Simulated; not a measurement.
# MgO (Periclase): dynamical quadrupoles

Aim: the second moment of the charge that a moving atom induces in MgO (Periclase).

Main program and level: unnamed code; DFT PBEsol, scalar-relativistic, plane waves, norm-conserving pseudopotentials.

The database entry behind the starting cell differs from later determinations by our own check (about 0.1 % long), so it need not match the best structure at ambient conditions.

## 1. Starting point

Symmetry: Fm-3m, No. 225, cubic system. Conventional cell: a = 4.217 Å, b = 4.217 Å, c = 4.217 Å, α = 90.00°, β = 90.00°, γ = 90.00°. Nearest to Mg lie 6 O at 2.11 Å. O has 6 Mg at 2.11 Å nearest. Farther neighbours and most contacts between anions are not listed.

Coordinates:

```cif
data_structure
_symmetry_space_group_name_H-M 'Fm-3m'
_symmetry_Int_Tables_number 225
_cell_length_a 4.2170
_cell_length_b 4.2170
_cell_length_c 4.2170
_cell_angle_alpha 90.000
_cell_angle_beta 90.000
_cell_angle_gamma 90.000
_cell_volume 74.99
loop_
_atom_site_label
_atom_site_type_symbol
_atom_site_symmetry_multiplicity
_atom_site_Wyckoff_symbol
_atom_site_fract_x
_atom_site_fract_y
_atom_site_fract_z
_atom_site_occupancy
Mg1 Mg 4 a 0.00000 0.00000 0.00000 1
O1 O 4 b 0.50000 0.00000 0.00000 1
```

## 2. The cell as tabulated

The cell keeps its given size, so that the results do not carry the functional's error in volume. Symmetry or small forces leave the ions in place.

File input.yaml:

```yaml
crystal:
  lattice:
    - [0.0, 2.1085, 2.1085]
    - [2.1085, 0.0, 2.1085]
    - [2.1085, 2.1085, 0.0]
  atoms:
    - { symbol: Mg, position: [0.0, 0.0, 0.0] }
    - { symbol: O, position: [0.5, 0.5, 0.5] }
kpoints:
  mp_grid: { grid: [10, 10, 10] }
hamiltonian:
  xc: pbesol
  pseudopotentials: { kind: nc }
scf:
  occupations: { method: gaussian, width: 0.02 }
output:
  forces: true
  stress: true
  eigenvalues: true
  populations: true
  write_density: true
  write_potential: true
  elf: true
  volumetric_format: npy
```

The run is started by

```bash
> dft run input.yaml --threads 4 --pin off --max-ram 9216MiB --backend cpu --events-out ev --progress --plain --runs-dir out
```

Numbers of over 12 decimals in the logs are rounded to 6 here.

Log:

```text
Engine: dft, aarch64-unknown-linux-gnu
Pseudopotentials: kind: nc
Pseudopotential: Mg, nc, valence charge 10, recommended cutoff 1142.878222 eV (normal), Mg.nc.paw (PseudoDojo's, or run here from an input of PseudoDojo's)
Pseudopotential: O, nc, valence charge 6, recommended cutoff 1142.878222 eV (normal), O.nc.paw (PseudoDojo's, or run here from an input of PseudoDojo's)
Functional definition: PBEsol
  exchange = pbesol_x
  correlation = pbesol_c
Crystal: 2 atoms, lattice volume = 18.748 Å³
Basis set: ecut = 1142.878222 eV, 1639 PW (Γ), exchange–correlation on 72×72×72 points (8 copies of the dense FFT grid, shifted against one another)
Bands: 12, of which v1, the nominal top of the filled ones, is band 8 counted from 1 (7 counted from 0)
Symmetry: 48 space group operations
Space group: Fm-3m (ITA 225), of the structure as read, at distance tolerance 2.7e-5 Å
k-points: 47 of 1000
Non-local potential: Mg, projectors of the file, l = 0: 2, l = 1: 2
Non-local potential: O, projectors of the file, l = 0: 2, l = 1: 2, l = 2: 1
Initial density: superposition of atomic densities (chi_scale 0.1, normalization cell, long waves kept (reshape's long-wave potential 0.00 eV rms))
Initial wavefunctions: pseudopotential atomic-orbital guess
Functional: x = pbesol(κ = 0.804, μ = 0.123457), c = pbesol(β = 0.046)
SCF iter   1: F=—  HF=-2065.988177 eV  |F-HF|=—  |Δ(HF+E_count)|=         —  Δρ=9.35e-2  dr2=7.08e-1  ethr=3.10e-3  ⟨swp⟩=5.2  Hψ=3631  notcnv=0
preconditioner: auto → none  [insulator: Δε(μ)=4.411 eV  Ē_g=18.161 eV  σ=0.020 eV  W_gap=1.00  n_scr=8 (ndim 8)  ℏωp=24.3 eV  f_vac=0.000  D(μ)=0.00/eV (n_scr^D=0)  ε∞_Penn≈2.8]
SCF iter   2: F=—  HF=-2065.693937 eV  |F-HF|=—  |Δ(HF+E_count)|=   2.94e-1  Δρ=3.08e-2  dr2=8.80e-2  ethr=3.10e-3  ⟨swp⟩=2.3  Hψ=1408  notcnv=0
SCF iter   3: F=—  HF=-2065.676879 eV  |F-HF|=—  |Δ(HF+E_count)|=   1.71e-2  Δρ=8.99e-3  dr2=4.72e-3  ethr=5.50e-4  ⟨swp⟩=2.1  Hψ=1077  notcnv=0
SCF iter   4: F=—  HF=-2065.677465 eV  |F-HF|=—  |Δ(HF+E_count)|=   5.86e-4  Δρ=4.11e-3  dr2=2.38e-3  ethr=2.95e-5  ⟨swp⟩=2.4  Hψ=960  notcnv=0
SCF iter   5: F=—  HF=-2065.676964 eV  |F-HF|=—  |Δ(HF+E_count)|=   5.01e-4  Δρ=2.95e-4  dr2=3.49e-6  ethr=1.49e-5  ⟨swp⟩=2.0  Hψ=894  notcnv=0
SCF iter   6: F=—  HF=-2065.676874 eV  |F-HF|=—  |Δ(HF+E_count)|=   8.97e-5  Δρ=5.41e-5  dr2=9.21e-8  ethr=6.25e-10  ⟨swp⟩=7.7  Hψ=3948  notcnv=0
SCF iter   7: F=-2065.676874 eV  HF=-2065.676874 eV  |F-HF|=3.00e-11  |Δ(HF+E_count)|=   1.64e-8  Δρ=2.24e-6  dr2=3.01e-10  ethr=5.75e-10  ⟨swp⟩=6.0  Hψ=3195  notcnv=0
SCF 1 converged in 7 iterations: F = -2065.676874 eV  dr2 = 3.01e-10
SCF converged after 7 iterations
Free energy (F): -2065.676874 eV
Harris-Foulkes:  -2065.676874 eV  (|F-HF|=3.00e-11)
Internal energy: -2065.676874 eV  (E = F + TS)
E sigma→0 (E₀):  -2065.676874 eV
Fermi energy:    10.208138 eV
--- Per-component energies (eV) ---
  E_band       = -294.698983
  E_kinetic    = 1229.784865
  E_local      = -1677.617335  (includes V_loc(G=0)·N_el)
  E_nonlocal   = -565.725487
  E_hartree    = 563.416511
  E_xc         = -327.678553
  E_vxc        = -407.974516  (∫ρ·V_xc dr)
  E_ewald      = -1287.856876
  E_smearing   = -0.000000  (= −TS)
  E_closure    = -0.000000  (closes the sum)
  Σ components = -2065.676874   (vs F -2065.676874, Δ=0.00e0)
--- Forces (eV/Å), atoms counted from 1 ---
  atom   1  Mg    -0.00000000     0.00000000    -0.00000000
  atom   2  O      0.00000000    -0.00000000     0.00000000
  max |Σ_I F_I| component: 7.82e-29 eV/Å
--- Stress (GPa, compression-positive) ---
       -0.363231       0.000000      -0.000000
       -0.000000      -0.363231      -0.000000
       -0.000000       0.000000      -0.363231
  P = ⅓ Tr σ = -0.3632 GPa (-3.632 kbar)
--- Band table (eV; the first three rows and the last of 47) ---
  k-point 0: bands = [... 4 lower, -9.2249, 7.8928, 7.8928, 7.8928, 12.5234, 23.6585, 23.6585, 23.6585]
  k-point 1: bands = [... 4 lower, -9.1146, 7.2363, 7.8263, 7.8263, 13.1529, 22.3557, 23.8927, 23.8927]
  k-point 2: bands = [... 4 lower, -8.8115, 5.9104, 7.6576, 7.6576, 14.3417, 20.8104, 24.3512, 24.3512]
  k-point 46: bands = [... 4 lower, -7.5993, 4.5490, 5.3581, 6.1581, 18.7712, 19.6226, 19.9267, 23.6761]
--- Löwdin populations: 2 sites ---
  site symbol       q [e]
     0     Mg      8.4826
     1      O      7.3543
  spilling = 0.010191 (of n_electrons = 16.000000)
```

Run time: 1.2 s. Hardware: 4 threads of Arm Neoverse V1, shared host; peak memory 0.31 GiB; 4.1 s of CPU time.

Numbers from this step:

| Item | Value |
| --- | --- |
| free energy | -2065.6769 eV |
| pressure | -0.3632 GPa |
| energy per atom | -1032.8384 eV |
| volume per atom | 9.374 Å³ |
| VBM k | 0, 0, 0 |
| CBM k | 0, 0, 0 |
| gap on the ground-state mesh | 4.631 eV |
| direct gap on the ground-state mesh | 4.631 eV |

Valence density in the ac plane of the conventional cell at fractional y = 0.000, with atoms of Mg and O within 0.2 Å of it. It is the smooth field of the valence electrons, not physical close to the nuclei.

Ten steps, logarithmic in the rise over the least value, from '_' (0 e/Å³) to '@' (21 e/Å³), each cell a mean:
```
@@##--..::++####**==....++@@
**==____..--++++==::..__::++
..________..::--::..______..
::..________....________....
==--::______----::____..::==
**++--..__==##%%**::__::==**
****==::..**@@@@%%--..--++##
##**==....++@@@@##--..::++##
++==::..__::++**==____..--++
--::..______....________..::
..________....::..________..
--::____..::====--::______--
%%**::__::==****++--..__==##
@@%%--..--++##****==::..**@@
```
Columns run along a (4.2 Å), rows up along c (4.2 Å), edges of the conventional cell, whose origin can differ from the input's. Atoms in or near the plane, at fractional coordinates: Mg at (0.00, 0.00), Mg at (0.50, 0.50), O at (0.50, 0.00), O at (0.00, 0.50).

ELF in the ac plane of the conventional cell at fractional y = 0.000, with atoms of Mg and O within 0.2 Å of it. It is the smooth field of the valence electrons, not physical close to the nuclei.

Ten even steps from '0' (0.06) to '9' (0.82), each cell a mean:
```
99228975995059
63016999984015
00003688751000
55310122210145
99730023101589
89950399712799
28950695932895
59950599922897
99840156301699
87510000000368
22101455531012
31015899973002
97127998995039
59328952895069
```
Columns run along a (4.2 Å), rows up along c (4.2 Å), edges of the conventional cell, whose origin can differ from the input's. Atoms in or near the plane, at fractional coordinates: Mg at (0.00, 0.00), Mg at (0.50, 0.50), O at (0.50, 0.00), O at (0.00, 0.50).

Electrostatic potential energy in the ac plane of the conventional cell at fractional y = 0.000, with atoms of Mg and O within 0.2 Å of it. With pseudopotentials it is smooth inside the atoms' cores, unlike the true potential.

Values in eV, 14 rows by 14 columns, each cell a mean:
```
-72 -40  -7   5   8  -6 -47 -62 -26   3   8   1 -19 -60
-25 -12   1   8  10   6  -6 -12   0   9  10   5  -4 -19
  0   3   7  10  11  10   8   7   9  11  11   9   5   1
  7   9  10  11  10   8   5   5   6   9  10  11  10   8
  1   6  10  10   7   1  -7 -10  -4   4   9  11   9   3
-38 -13   6   9   3 -12 -40 -52 -26  -4   6   9   0 -26
-76 -38   1   7   0 -25 -72 -78 -52 -10   5   7 -12 -62
-62 -26   3   8   1 -19 -60 -72 -40  -7   5   8  -6 -47
-12   0   9  10   5  -4 -19 -25 -12   1   8  10   6  -6
  7   9  11  11   9   5   1   0   3   7  10  11  10   8
  5   6   9  10  11  10   8   7   9  10  11  10   8   5
-10  -4   4   9  11   9   3   1   6  10  10   7   1  -7
-52 -26  -4   6   9   0 -26 -38 -13   6   9   3 -12 -40
-78 -52 -10   5   7 -12 -62 -76 -38   1   7   0 -25 -72
```
Columns run along a (4.2 Å; values clipped at the 3rd and 97th percentile), rows up along c (4.2 Å), edges of the conventional cell, whose origin can differ from the input's. Atoms in or near the plane, at fractional coordinates: Mg at (0.00, 0.00), Mg at (0.50, 0.50), O at (0.50, 0.00), O at (0.00, 0.50).

## 3. Dynamical quadrupoles, k-mesh 10×10×10

Beyond the dipole, a moving atom induces a quadrupole, which enters the long-range coupling of acoustic modes.

input.yaml, the sections that differ from step 2:

```yaml
scf:
  occupations: { method: fixed }
output:
  eigenvalues: true
phonons:
  method: dfpt
  dielectric: true
  rigid_motions: translations
  dynamical_quadrupoles: true
# crystal, kpoints, hamiltonian: as in step 2
```

Log:

```text
[...]
Crystal: 2 atoms, lattice volume = 18.748 Å³
Basis set: ecut = 1142.878222 eV, 1639 PW (Γ), exchange–correlation on 72×72×72 points (8 copies of the dense FFT grid, shifted against one another)
Bands: 12, of which v1, the nominal top of the filled ones, is band 8 counted from 1 (7 counted from 0)
Symmetry: 48 space group operations
k-points: 102 of 1000 (irreducible under 8 space group operations, time reversal used)
[...]
SCF iter   1: F=—  HF=-2065.989227 eV  |F-HF|=—  |Δ(HF+E_count)|=         —  Δρ=9.36e-2  dr2=7.09e-1  ethr=3.10e-3  ⟨swp⟩=5.3  Hψ=6475  notcnv=0  defer=193
[...]
SCF iter   8: F=-2065.676874 eV  HF=-2065.676874 eV  |F-HF|=0.00e0  |Δ(HF+E_count)|=  1.64e-10  Δρ=1.36e-7  dr2=9.34e-13  ethr=1.00e-12  ⟨swp⟩=7.6  Hψ=6920  notcnv=0
SCF 1 converged in 8 iterations: F = -2065.676874 eV  dr2 = 9.34e-13
NSCF: frozen V_eff on 2 k-points
DFPT response loops at Γ: preconditioner auto → none (the input reference at scf.mixing.eps_inf says where Resta's filter doesn't serve); β = 0.50; Broyden in place of MSR1
SCF converged after 8 iterations
Free energy (F): -2065.676874 eV
[...]
Internal energy: -2065.676874 eV  (E = F + TS)
E sigma→0 (E₀):  -2065.676874 eV
Fermi energy:    7.892810 eV
[...]
--- Band table (eV; the first three rows and the last of 102) ---
  k-point 0: bands = [... 4 lower, -9.2249, 7.8928, 7.8928, 7.8928, 12.5234, 23.6586, 23.6586, 23.6586]
  k-point 1: bands = [... 4 lower, -9.1146, 7.2363, 7.8263, 7.8263, 13.1529, 22.3557, 23.8927, 23.8927]
  k-point 2: bands = [... 4 lower, -8.8115, 5.9104, 7.6576, 7.6576, 14.3417, 20.8104, 24.3512, 24.3512]
  k-point 101: bands = [... 4 lower, -7.5993, 4.5490, 5.3581, 6.1581, 18.7712, 19.6226, 19.9268, 23.6761]
--- Phonons (Γ-DFPT): 2 representative perturbations + reference, on 102 of 1000 k-points (Σ response iterations 11) ---
  k mesh reduced under 8 symmetry operations, with k and −k counted as one. Each operation leaves every solved perturbation unchanged. A smaller set is not considered because the run solves the response to a homogeneous field
  ASR residual: 1.100e-3 → 0.000e0 eV/Å²; symmetrization residual: 6.013e-6 eV/Å²
  ASR residual per site (eV/Å²): 1.10e-3 3.17e-5
  Γ frequencies (cm⁻¹): 0.00 0.00 0.00 384.74 384.74 384.74
  ε∞ (high-frequency dielectric tensor):
        3.236816    -0.000000     0.000000
        0.000000     3.236816    -0.000000
        0.000000     0.000000     3.236816
  ε⁰ (static dielectric tensor: ions relaxed, cell fixed):
       10.490032    -0.000000     0.000000
        0.000000    10.490032     0.000000
        0.000000     0.000000    10.490032
  ε⁰ − ε∞ (ionic part):
        7.253216     0.000000     0.000000
        0.000000     7.253216     0.000000
        0.000000     0.000000     7.253216
  softest optical mode at Γ: 384.74 cm⁻¹; the repairs (sum rule, projections) moved no ω² at Γ by more than (3.59 cm⁻¹)²
  Born effective charges Z* (e; rows j = field, columns β = displacement):
    site 0:
         1.98662   -0.00000    0.00000
         0.00000    1.98662    0.00000
         0.00000    0.00000    1.98662
    site 1:
        -1.98662    0.00000   -0.00000
        -0.00000   -1.98662    0.00000
         0.00000   -0.00000   -1.98662
  Z* charge neutrality: 1.840e-4 e pre-enforcement
  k-mesh period / interband length: 29.8 Å / 1.44 Å = 20.77 at k = (0.0000, 0.0000, 0.0000), direct gap 4.631 eV — 14 or more, which is no proof of convergence
  optical modes at Γ without the LO–TO term, one row a degenerate level:
      ω (cm⁻¹)  modes    IR ((D/Å)²/amu)
        384.74      3            28.3120
  optical modes at Γ + LO–TO along q̂ = [1.0000, 0.0000, 0.0000]:
      ω (cm⁻¹)  modes    IR ((D/Å)²/amu)
        384.74      2            18.8747
        692.62      1             9.4373
  optical modes at Γ + LO–TO along q̂ = [0.0000, 1.0000, 0.0000]:
      ω (cm⁻¹)  modes    IR ((D/Å)²/amu)
        384.74      2            18.8747
        692.62      1             9.4373
  optical modes at Γ + LO–TO along q̂ = [0.0000, 0.0000, 1.0000]:
      ω (cm⁻¹)  modes    IR ((D/Å)²/amu)
        384.74      2            18.8747
        692.62      1             9.4373
  Dynamical quadrupoles Q (e·Å), at zero macroscopic field:
    site 0          xx        yy        zz        yz        xz        xy
      x         0.0000    0.0000    0.0000    0.0000    0.0000    0.0000
      y         0.0000    0.0000    0.0000    0.0000    0.0000    0.0000
      z         0.0000    0.0000    0.0000    0.0000    0.0000    0.0000
    site 1          xx        yy        zz        yz        xz        xy
      x         0.0000    0.0000    0.0000    0.0000    0.0000    0.0000
      y         0.0000    0.0000    0.0000    0.0000    0.0000    0.0000
      z         0.0000    0.0000    0.0000    0.0000    0.0000    0.0000
  Q's dependence on the step in q: 0.00e0 e·Å; a scale of what the loops' stops leave: 0.00e0 e·Å; fit residual: 0.00e0 e·Å
  Clamped-ion proper piezoelectric tensor, from the sum of Q over the cell (C/m²):
                    xx        yy        zz        yz        xz        xy
      x        0.00000   0.00000   0.00000   0.00000   0.00000   0.00000
      y        0.00000   0.00000   0.00000   0.00000   0.00000   0.00000
      z        0.00000   0.00000   0.00000   0.00000   0.00000   0.00000
```

It took 12 s on 4 threads; peak memory 0.52 GiB; 47 s of CPU time.

Numbers from this step:

| Property | Result |
| --- | --- |
| Γ frequencies | 0, 0, 0, 384.7, 384.7, 384.7 cm⁻¹ (negative: imaginary), no LO-TO term |
| point group | m-3m |

ε∞:

```
3.24 0.00 0.00
0.00 3.24 0.00
0.00 0.00 3.24
```

Born charge (rows field, columns displacement) (e), principal values of the symmetric part by kind of site:

```tsv
atom	atoms with these values	low	middle	high	mean
Mg1	1	1.99	1.99	1.99	1.99
O2	1	-1.99	-1.99	-1.99	-1.99
```

In full for Mg1:

```
1.99 0.00 0.00
0.00 1.99 0.00
0.00 0.00 1.99
```

ε₀ (ions relaxed, fixed cell):

```
10.49  0.00  0.00
 0.00 10.49  0.00
 0.00  0.00 10.49
```

No LO-TO term; unit eigenvectors of the mass-weighted matrix. The modes at Γ (shares of kinetic energy by element, %):

```tsv
mode	frequency (cm⁻¹)	symmetry	Mg %	O %
1	0.0	T1u	60	40
2	0.0	T1u	60	40
3	0.0	T1u	60	40
4	384.7	T1u	40	60
5	384.7	T1u	40	60
6	384.7	T1u	40	60
```

Displacements in mode 4 (384.7 cm⁻¹), the largest set to 1:
```
Mg1  0.00  0.00 -0.66
O2   0.00  0.00  1.00
```

Transverse modes. Lines of the infrared spectrum (strongest = 100):

```tsv
position (cm⁻¹)	label	IR intensity ((D/A)^2/amu), degenerate modes summed, relative
385	T1u	100
```

Lorentz oscillators from the run's modes, damping 2 % of each frequency (typed, at least 3 cm⁻¹). The reflectivity, E along x by wavenumber; read off at these points:

wavenumber (cm⁻¹), reflectivity, E along x and a bar from the least value:
```
     20.0      0.279 
     40.0      0.280 
     60.0      0.282 
     80.0      0.285 
    100.0      0.288 
    120.0      0.293 #
    140.0      0.298 #
    160.0      0.305 #
    180.0      0.313 #
    200.0      0.323 ##
    220.0      0.335 ##
    240.0      0.349 ###
    260.0      0.367 ####
    280.0      0.389 #####
    300.0      0.418 ######
    320.0      0.457 ########
    340.0      0.512 ##########
    360.0      0.598 ##############
    380.0      0.783 ######################
    400.0      0.946 #############################
    420.0      0.960 ##############################
    440.0      0.964 ##############################
    460.0      0.966 ##############################
    480.0      0.966 ##############################
    492.6      0.966 ##############################
    500.0      0.965 ##############################
    520.0      0.963 ##############################
    540.0      0.960 ##############################
    560.0      0.957 ##############################
    580.0      0.951 #############################
    600.0      0.944 #############################
    620.0      0.933 #############################
    640.0      0.915 ############################
    660.0      0.883 ##########################
```

Quadrupole components over 0.05 e·Å (displacement β, moment γδ):

```tsv
atom	β	γδ	Q (e·Å)
```

The ε∞ is isotropic, 3.24. Mean Born charge (rows field, columns displacement): Mg1 1.99, O2 -1.99 e.

(Part 1 of 2 ends here.)

[Launcher and loader lines and one remark on files are left out of these logs.]

[Logs are printed without paths, hosts, clocks, repeated set-up lines and the standing remarks that a program may print on its own settings, such as how far it seeks lower states.]

[Hosts, paths, dates, database ids (printed as entryN), source tags and the programs' standing remarks are cut or masked in the printed files.]
